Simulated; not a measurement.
# The substitutional impurity Sb_O in CaO (Fm-3m) at charge −1, part 2 of 2

How does the lattice of CaO (Fm-3m) respond to Sb_O at charge −1, and which states lie at the filling edge? The model is a cell of 54 host atoms with 1 O taken out and 1 Sb put in.

Plane-wave PAW DFT, r2SCAN; relaxation and single points of a defect supercell at fixed charge in a uniform background.

So far: The structure; Geometry, r2SCAN.

### Step 3. Single point on the relaxed structure

Level of this step: plane-wave PAW DFT, r2SCAN; single point of a charged defect supercell on the structure relaxed with r2SCAN; PAW set soft_1.

The relaxed structure is kept and the sampling changed to a 2×2×2 shifted mesh. This run also reports how far each state near the gap is spread.

The sampling is now a 2×2×2 shifted mesh.

Contents of qm1.point/input.yaml:

```yaml
crystal:
  checkpoint: "../qm1.relax.run"
  host: checkpoint
total_charge: -1
basis:
  ecutwfc: 500
  xc_grid: 2
hamiltonian:
  xc: r2scan
  pseudopotentials: { kind: paw, paw: { folder: soft_1 } }
kpoints:
  mp_grid: { grid: [2, 2, 2], shift: [0.5, 0.5, 0.5] }
scf:
  occupations: { method: fermi_dirac, width: 0.01 }
  max_iter: 60
output:
  forces: true
  eigenvalues: true
  charged_corrections:
    epsilon: 3.85
    static_epsilon: 16.67
    defect_position: [0.5, 0.5, 0.5]
  eigenstates: { localisation: true }
  populations: true
  band_densities: [{ bands: [v1, v1] }, { bands: [c1, c1] }]
  write_density: true
  write_potential: true
  volumetric_format: npy
checkpoint:
  read: "../qm1.relax.run"
  write: "../qm1.point.run"
  compress: false
  write_wavefunctions: false
  write_every: 100000
```

Started as:

```
dft run input.yaml --threads 4 --pin off --max-ram 15073MiB --backend cpu --events-out ev --progress --plain --runs-dir out
```

Numbers of over 12 decimals in the logs are rounded to 6 here.

Log:

```text
[...]
crystal.checkpoint: the structure is that of <dir>, a `relax` run, at its step 6: its result, under r2scan at a charge of -1 e; 54 atoms read, 0 with a starting moment; crystal.structure_sha256 for this input is
[...]
Crystal: 54 atoms, lattice volume = 744.345 Å³
Basis set: ecut = 500 eV, 18883 PW (Γ), exchange–correlation on 150×150×150 points (8 copies of the dense FFT grid, shifted against one another)
Bands: 275, of which v1, the nominal top of the filled ones, is band 221 counted from 1 (220 counted from 0)
Symmetry: 1 space group operations
[...]
k-points: 4 of 8 (time reversal used)
[...]
Stability of the state it starts from, as read at its close in the unpolarized treatment: not read negative (Ritz values of 1 − χ₀K, real part plus size of imaginary part, from 0.97 to 1.8, by its mixing steps under no symmetry)
[...]
SCF iter   7: F=-70552.229302 eV  HF=-70552.229302 eV  |F-HF|=3.01e-9  |Δ(HF+E_count)|=   9.17e-9  Δρ=1.00e-6  dr2=7.18e-9  dr2_τ=6.57e-10  ethr=2.26e-11  ⟨swp⟩=22.0  Hψ=9822  notcnv=0
SCF 1 converged in 7 iterations: F = -70552.229302 eV  dr2 = 7.18e-9
[...]
SCF converged after 7 iterations
Free energy (F): -70552.229302 eV
[...]
Internal energy: -70552.229302 eV  (E = F + TS)
E sigma→0 (E₀):  -70552.229302 eV
Fermi energy:    11.101828 eV
[...]
--- Forces (eV/Å), atoms counted from 1 ---
  atom   1  Ca    -0.00043648     0.00014349     0.00092699
  atom   2  O     -0.00282340    -0.00147184    -0.00090305
  [... 9 atoms left out ...]
  atom  12  O     -0.00730117    -0.00002232     0.00568022
  [... 3 atoms left out ...]
  atom  16  O     -0.00656639     0.00593800     0.00049621
  [... 11 atoms left out ...]
  atom  28  Sb     0.00378967     0.00168807     0.00140346
  atom  29  Ca    -0.01209966    -0.01281341    -0.03289365
  atom  30  O     -0.00500707    -0.00421816     0.00363219
  [... 2 atoms left out ...]
  atom  33  Ca    -0.01255255    -0.03015576    -0.01340102
  [... 1 atom left out ...]
  atom  35  Ca     0.03051378     0.01167586     0.01183800
  [... 9 atoms left out ...]
  atom  45  Ca    -0.03464123    -0.01093755    -0.01224167
  [... 1 atom left out ...]
  atom  47  Ca     0.01144192     0.02982608     0.01366477
  [... 3 atoms left out ...]
  atom  51  Ca     0.01246470     0.01349974     0.03176684
  [... 3 atoms left out ...]
  max |Σ_I F_I| component: 3.02e-2 eV/Å
--- Charged-cell corrections in eV (Makov–Payne, q = -1.000 e, ε = 3.850 of the electrons, 16.670 with the ions) ---
[...]
E_corr1          = +0.595995  (monopole, q²α_M/2εL)
  F Makov-Payne    = n/a  (the rows are of the electrons' constant alone; dft place-levels tells what screens the charge)
[...]
--- Band table (eV) ---
[...]
[... further k-points left out ...]
--- Löwdin populations: 54 sites ---
  site symbol       q [e]
     0     Ca      8.3252
     1      O      7.3685
  [... 9 atoms left out ...]
    11      O      7.3667
  [... 3 atoms left out ...]
    15      O      7.3667
  [... 11 atoms left out ...]
    27     Sb     16.9536
    28     Ca      8.3402
    29      O      7.3665
  [... 2 atoms left out ...]
    32     Ca      8.3402
  [... 1 atom left out ...]
    34     Ca      8.3402
  [... 9 atoms left out ...]
    44     Ca      8.3402
  [... 1 atom left out ...]
    46     Ca      8.3402
  [... 3 atoms left out ...]
    50     Ca      8.3402
  [... 3 atoms left out ...]
  spilling = 0.018850 (of n_electrons = 442.000000)
--- Band densities, each state counted as filled ---
  window                                       electrons  max residual (eV)  cut levels
  bands: [v1, v1]                               2.000000            9.3e-10           1
  bands: [c1, c1]                               2.000000             1.1e-4           1
```

Elapsed: 1.9 min, on 4 threads of Arm Neoverse V2, shared host; peak memory 4.8 GiB.

Under r2SCAN at a 2×2×2 shifted mesh the largest force component on this structure is 0.03 eV/Å.

From eigenstates.tsv, first k-point; energies on the run's zero. The participation number counts the atoms that a state is spread over, of 54; bands count from 0.

```csv
spin,band,energy (eV),occupation,participation,largest share on,share
both,215,7.486,2.00,23.6,O52,0.06
both,216,7.601,2.00,22.7,O54,0.06
both,217,7.601,2.00,22.7,O2,0.06
both,218,9.963,2.00,3.9,Sb28,0.49
both,219,10.047,2.00,3.9,Sb28,0.49
both,220,10.047,2.00,3.9,Sb28,0.49
both,221,12.338,0.00,45.0,Ca33,0.03
both,222,12.338,0.00,45.0,Ca35,0.03
both,223,12.520,0.00,45.5,Ca29,0.03
both,224,12.818,0.00,43.3,Ca35,0.04
both,225,12.818,0.00,43.3,Ca33,0.04
```

Under r2SCAN at the first k-point of a 2×2×2 shifted mesh, the highest filled state is spread over 4 of 54 atoms, and the lowest empty one, 2.29 eV above it, is spread over 45 of 54 atoms.

Valence electrons by atom (Löwdin), nearest atoms first, with the excess over far atoms of the same element, which can also hold differences between inequivalent host sites (the log counts sites from 0):

```csv
atom,distance from the centre (Å),electrons,excess
Sb28,0.01,16.954,-
Ca35,2.65,8.340,0.007
Ca29,2.65,8.340,0.007
Ca33,2.66,8.340,0.007
Ca47,2.66,8.340,0.007
Ca51,2.66,8.340,0.007
Ca45,2.66,8.340,0.007
O12,3.49,7.367,-0.007
```

Smooth density of the highest filled band in the ac plane at fractional y = 0.500, through the centre, with atoms of O and Sb within 0.45 Å of it.

Ten steps, logarithmic in the rise over the least value, from '_' (0.00 Å⁻³) to '@' (0.12 Å⁻³), each cell a mean:
```
..::::::..________________......________________________..
..--==++--________________::::::..________________________
..::++##**::______________::====::..______________________
__..--++####++::________..==++==::..______________________
________++%%##--____....__--++==..________________________
________::====::..::----::....::..________________________
______________..--++++**++==::____________________________
____________..--++**##%%##**++--..________________________
____________::==**##%%@@@@%%##++--..______________________
____________..--**##@@@@@@%%##**==--..____________..______
__......----..::++##%%@@%%%%%%++++++==::____::::::--::..__
....::==++**==..--++##%%##%%@@%%++##**++--__::++++++--::..
__..::--======..__--==****==%%@@%%%%%%##++::..==++----::..
____....::__....____::--==++**##%%@@@@%%**==::__::..______
______________________..--++##%%@@@@@@%%##++--..__________
________________________..--++##%%%%%%%%**++--..__________
__________________________..--++**####**++--..____________
______________________________::--==++==--....::..________
__________________________--==::__..::::....==****..______
__________________________::++++::________..++%%%%==..____
________________________..--++==::__________::==**##**--..
..______________________..::----..______________::****==::
..________________________....::..______________..--==--::
......______________________....__________________....::..
```
Columns run along a (10.2 Å), rows up along c (10.2 Å). Atoms in or near the plane, at fractional coordinates: O at (0.17, 0.17), O at (0.16, 0.50), O at (0.16, 0.84), O at (0.50, 0.16), Sb at (0.50, 0.50), O at (0.50, 0.84), O at (0.84, 0.16), O at (0.84, 0.50), O at (0.83, 0.83).

Smooth density of the lowest empty band in the ac plane at fractional y = 0.500, through the centre, with atoms of O and Sb within 0.45 Å of it.

Ten steps, logarithmic in the rise over the least value, from '_' (0.29 × 1e-3 Å⁻³) to '@' (4.77 × 1e-3 Å⁻³), each cell a mean:
```
##******##%%@@@@@@@@%%##**++****##%%%%%%##########%%%%%%%%
##**----++**%%@@@@@@%%##++====++##%%%%%%##**====++##%%%%%%
##**--::******%%@@@@%%##++++##**++##%%%%##**++++******##%%
%%##++**####****##%%%%##++##%%%%****##%%##****##%%##++**##
%%%%##**##++--==**%%%%##****%%%%++**##%%%%##++**##**==++##
@@@@@@##**++==++**##%%%%##**++++++**##@@@@%%##++++++==++##
@@@@@@@@%%##****####%%%%%%##**++++**%%@@@@@@@@##********##
%%@@@@@@%%%%%%%%####%%%%%%%%########%%%%@@@@@@%%%%######%%
%%##%%%%%%%%%%%%%%%%##############%%%%%%%%%%%%####%%%%%%%%
##**********##%%%%%%##**====++**##%%%%%%##**********##%%%%
##++==++****++##%%%%##**==**##****######**++++********####
**++==##%%%%**++**####**++##@@%%++**######++**%%%%%%++++**
##**++**##%%##++**######****%%%%**++######**++**%%##++==**
##%%##**++++++++**####%%##**++++====##%%%%%%##**++++==++**
%%%%%%%%##**########%%%%%%####******##%%%%%%%%############
%%%%%%%%%%%%%%%%%%%%%%%%##############%%%%%%%%%%%%%%%%%%%%
%%########%%%%@@@@@@%%####****##%%%%%%%%########%%@@@@@@@@
%%##++++****##@@@@@@%%##++++++**##%%%%%%##**++++**%%@@@@@@
%%**====****++##%%@@%%##++**##****##%%%%##++==--++**##%%@@
%%##++++%%%%**++##%%%%**++##%%%%++**%%%%%%**==++####**##%%
%%##****####**++**##%%##++**%%##++**##%%@@%%****##**==++##
%%%%%%****++--++**##%%%%##++++++==++##@@@@@@%%****==__==**
%%%%%%%%##******####%%%%%%##++====**##%%@@@@@@%%**++++++**
##%%%%%%%%%%%%%%%%%%%%%%####******####%%@@@@@@%%%%########
```
Columns run along a (10.2 Å), rows up along c (10.2 Å). Atoms in or near the plane, at fractional coordinates: O at (0.17, 0.17), O at (0.16, 0.50), O at (0.16, 0.84), O at (0.50, 0.16), Sb at (0.50, 0.50), O at (0.50, 0.84), O at (0.84, 0.16), O at (0.84, 0.50), O at (0.83, 0.83).

Valence density in the ac plane at fractional y = 0.500, through the centre, with atoms of O and Sb within 0.45 Å of it. It is the smooth field of the valence electrons, not physical close to the nuclei.

Values in units of 1e0 e/Å³, 13 rows by 16 columns, each cell a mean:
```
0.2 0.4 0.4 0.1 0.1 0.1 0.3 0.5 0.2 0.1 0.1 0.2 0.3 0.2 0.1 0.1
0.2 1.6 4.7 1.6 0.2 0.1 0.5 3.6 3.5 0.5 0.1 0.3 2.1 3.7 0.8 0.1
0.1 0.5 3.0 2.5 0.4 0.1 0.2 1.5 3.7 1.1 0.1 0.1 1.0 4.3 2.2 0.3
0.1 0.1 0.2 0.3 0.2 0.1 0.1 0.1 0.3 0.3 0.1 0.1 0.1 0.3 0.4 0.2
0.1 0.2 0.1 0.1 0.1 0.2 0.3 0.3 0.2 0.1 0.1 0.1 0.2 0.1 0.1 0.1
0.2 1.2 2.0 0.5 0.1 0.2 0.9 3.7 2.4 0.4 0.1 0.2 1.1 2.0 0.5 0.1
0.1 1.2 5.4 2.9 0.3 0.1 0.6 6.2 9.9 1.8 0.3 0.1 1.2 5.5 2.9 0.3
0.1 0.2 0.8 1.1 0.3 0.1 0.2 0.7 2.2 1.1 0.3 0.1 0.1 0.8 1.1 0.3
0.1 0.1 0.1 0.1 0.1 0.1 0.1 0.1 0.2 0.3 0.2 0.1 0.1 0.1 0.1 0.1
0.1 0.6 0.8 0.3 0.1 0.1 0.3 0.6 0.3 0.1 0.1 0.2 0.5 0.5 0.1 0.1
0.1 1.1 5.2 2.9 0.3 0.1 0.5 3.7 3.9 0.5 0.1 0.2 1.6 5.0 1.7 0.2
0.1 0.2 1.6 2.3 0.5 0.1 0.1 1.3 3.4 1.1 0.1 0.1 0.4 2.7 2.4 0.4
0.1 0.1 0.1 0.2 0.2 0.1 0.1 0.1 0.2 0.2 0.1 0.1 0.1 0.2 0.3 0.2
```
Columns run along a (10.2 Å), rows up along c (10.2 Å). Atoms in or near the plane, at fractional coordinates: O at (0.17, 0.17), O at (0.16, 0.50), O at (0.16, 0.84), O at (0.50, 0.16), Sb at (0.50, 0.50), O at (0.50, 0.84), O at (0.84, 0.16), O at (0.84, 0.50), O at (0.83, 0.83).

From the caveats of place-levels on the r2SCAN run of this state at a 2×2×2 shifted mesh, each cut to its opening words:

- charge −1: it parts from the run at its places by a charge that spreads by about 1.7 Å along one vector (1.4 Å or more is wide), by its potential at epsilon 3.85, taken [...]
- charge −1: its alignment with the host at atomic sites is doubtful: the cell is too small to show whether the defect's potential has decayed: take a larger one

### Step 4. Outcome

* charge: −1
* total moment: none, the run has no spin polarisation
* energy gained in the first finished relaxation of this state as set up: 6.41 eV, from the randomly displaced start
* largest displacement from the ideal sites: 0.26 Å
* neighbours of Sb28: Ca 2.66, Ca 2.66, Ca 2.66, Ca 2.66, Ca 2.66, Ca 2.66 Å
* move of Sb28 off its site: 0.00 Å
* highest filled state at the first k-point: spread over 4 of 54 atoms
* lowest empty state at the first k-point: 2.29 eV above it, spread over 45 of 54 atoms

What this shows: At charge −1 the cell relaxes by 6.41 eV from its start (a figure that depends in part on that start) in its first finished relaxation; after the last one (r2SCAN) atoms stand up to 0.26 Å from the ideal sites; at the first k-point the highest filled state is spread over 4 of 54 atoms and the lowest empty one lies 2.29 eV above it. place-levels (r2SCAN) holds charge −1 at 0 μB, and puts (0/−1) at 2.26 eV above the valence top, with a gap of 4.20 eV. The energy fell by 6.409 eV from the randomly displaced start; against the sites as typed, Ca35 ends farthest off, by 0.26 Å, once the mean shift is taken out. Against a neutral run at the same places, place-levels reads the difference in charge as wide (1.68 Å where it is widest against the cell, wide from 1.44 Å); the carrier so read can be that of either run. Keep in mind: r2SCAN makes the gap too small and tends to spread out bound carriers; spin–orbit coupling, which can matter with heavy atoms, is left out.

[Logs are printed without paths, hosts, clocks, repeated set-up lines and the standing remarks that a program may print on its own settings, such as how far it seeks lower states.]

[Hosts, paths, dates, database ids (printed as entryN), source tags and the programs' standing remarks are cut or masked in the printed files.]

[A defect's name tells the site on which it was built; relaxed atoms can leave that site.]

[For some hosts the program warned that the k-mesh of the response run may be too coarse for force constants and the static dielectric constant; such warnings are not shown here.]
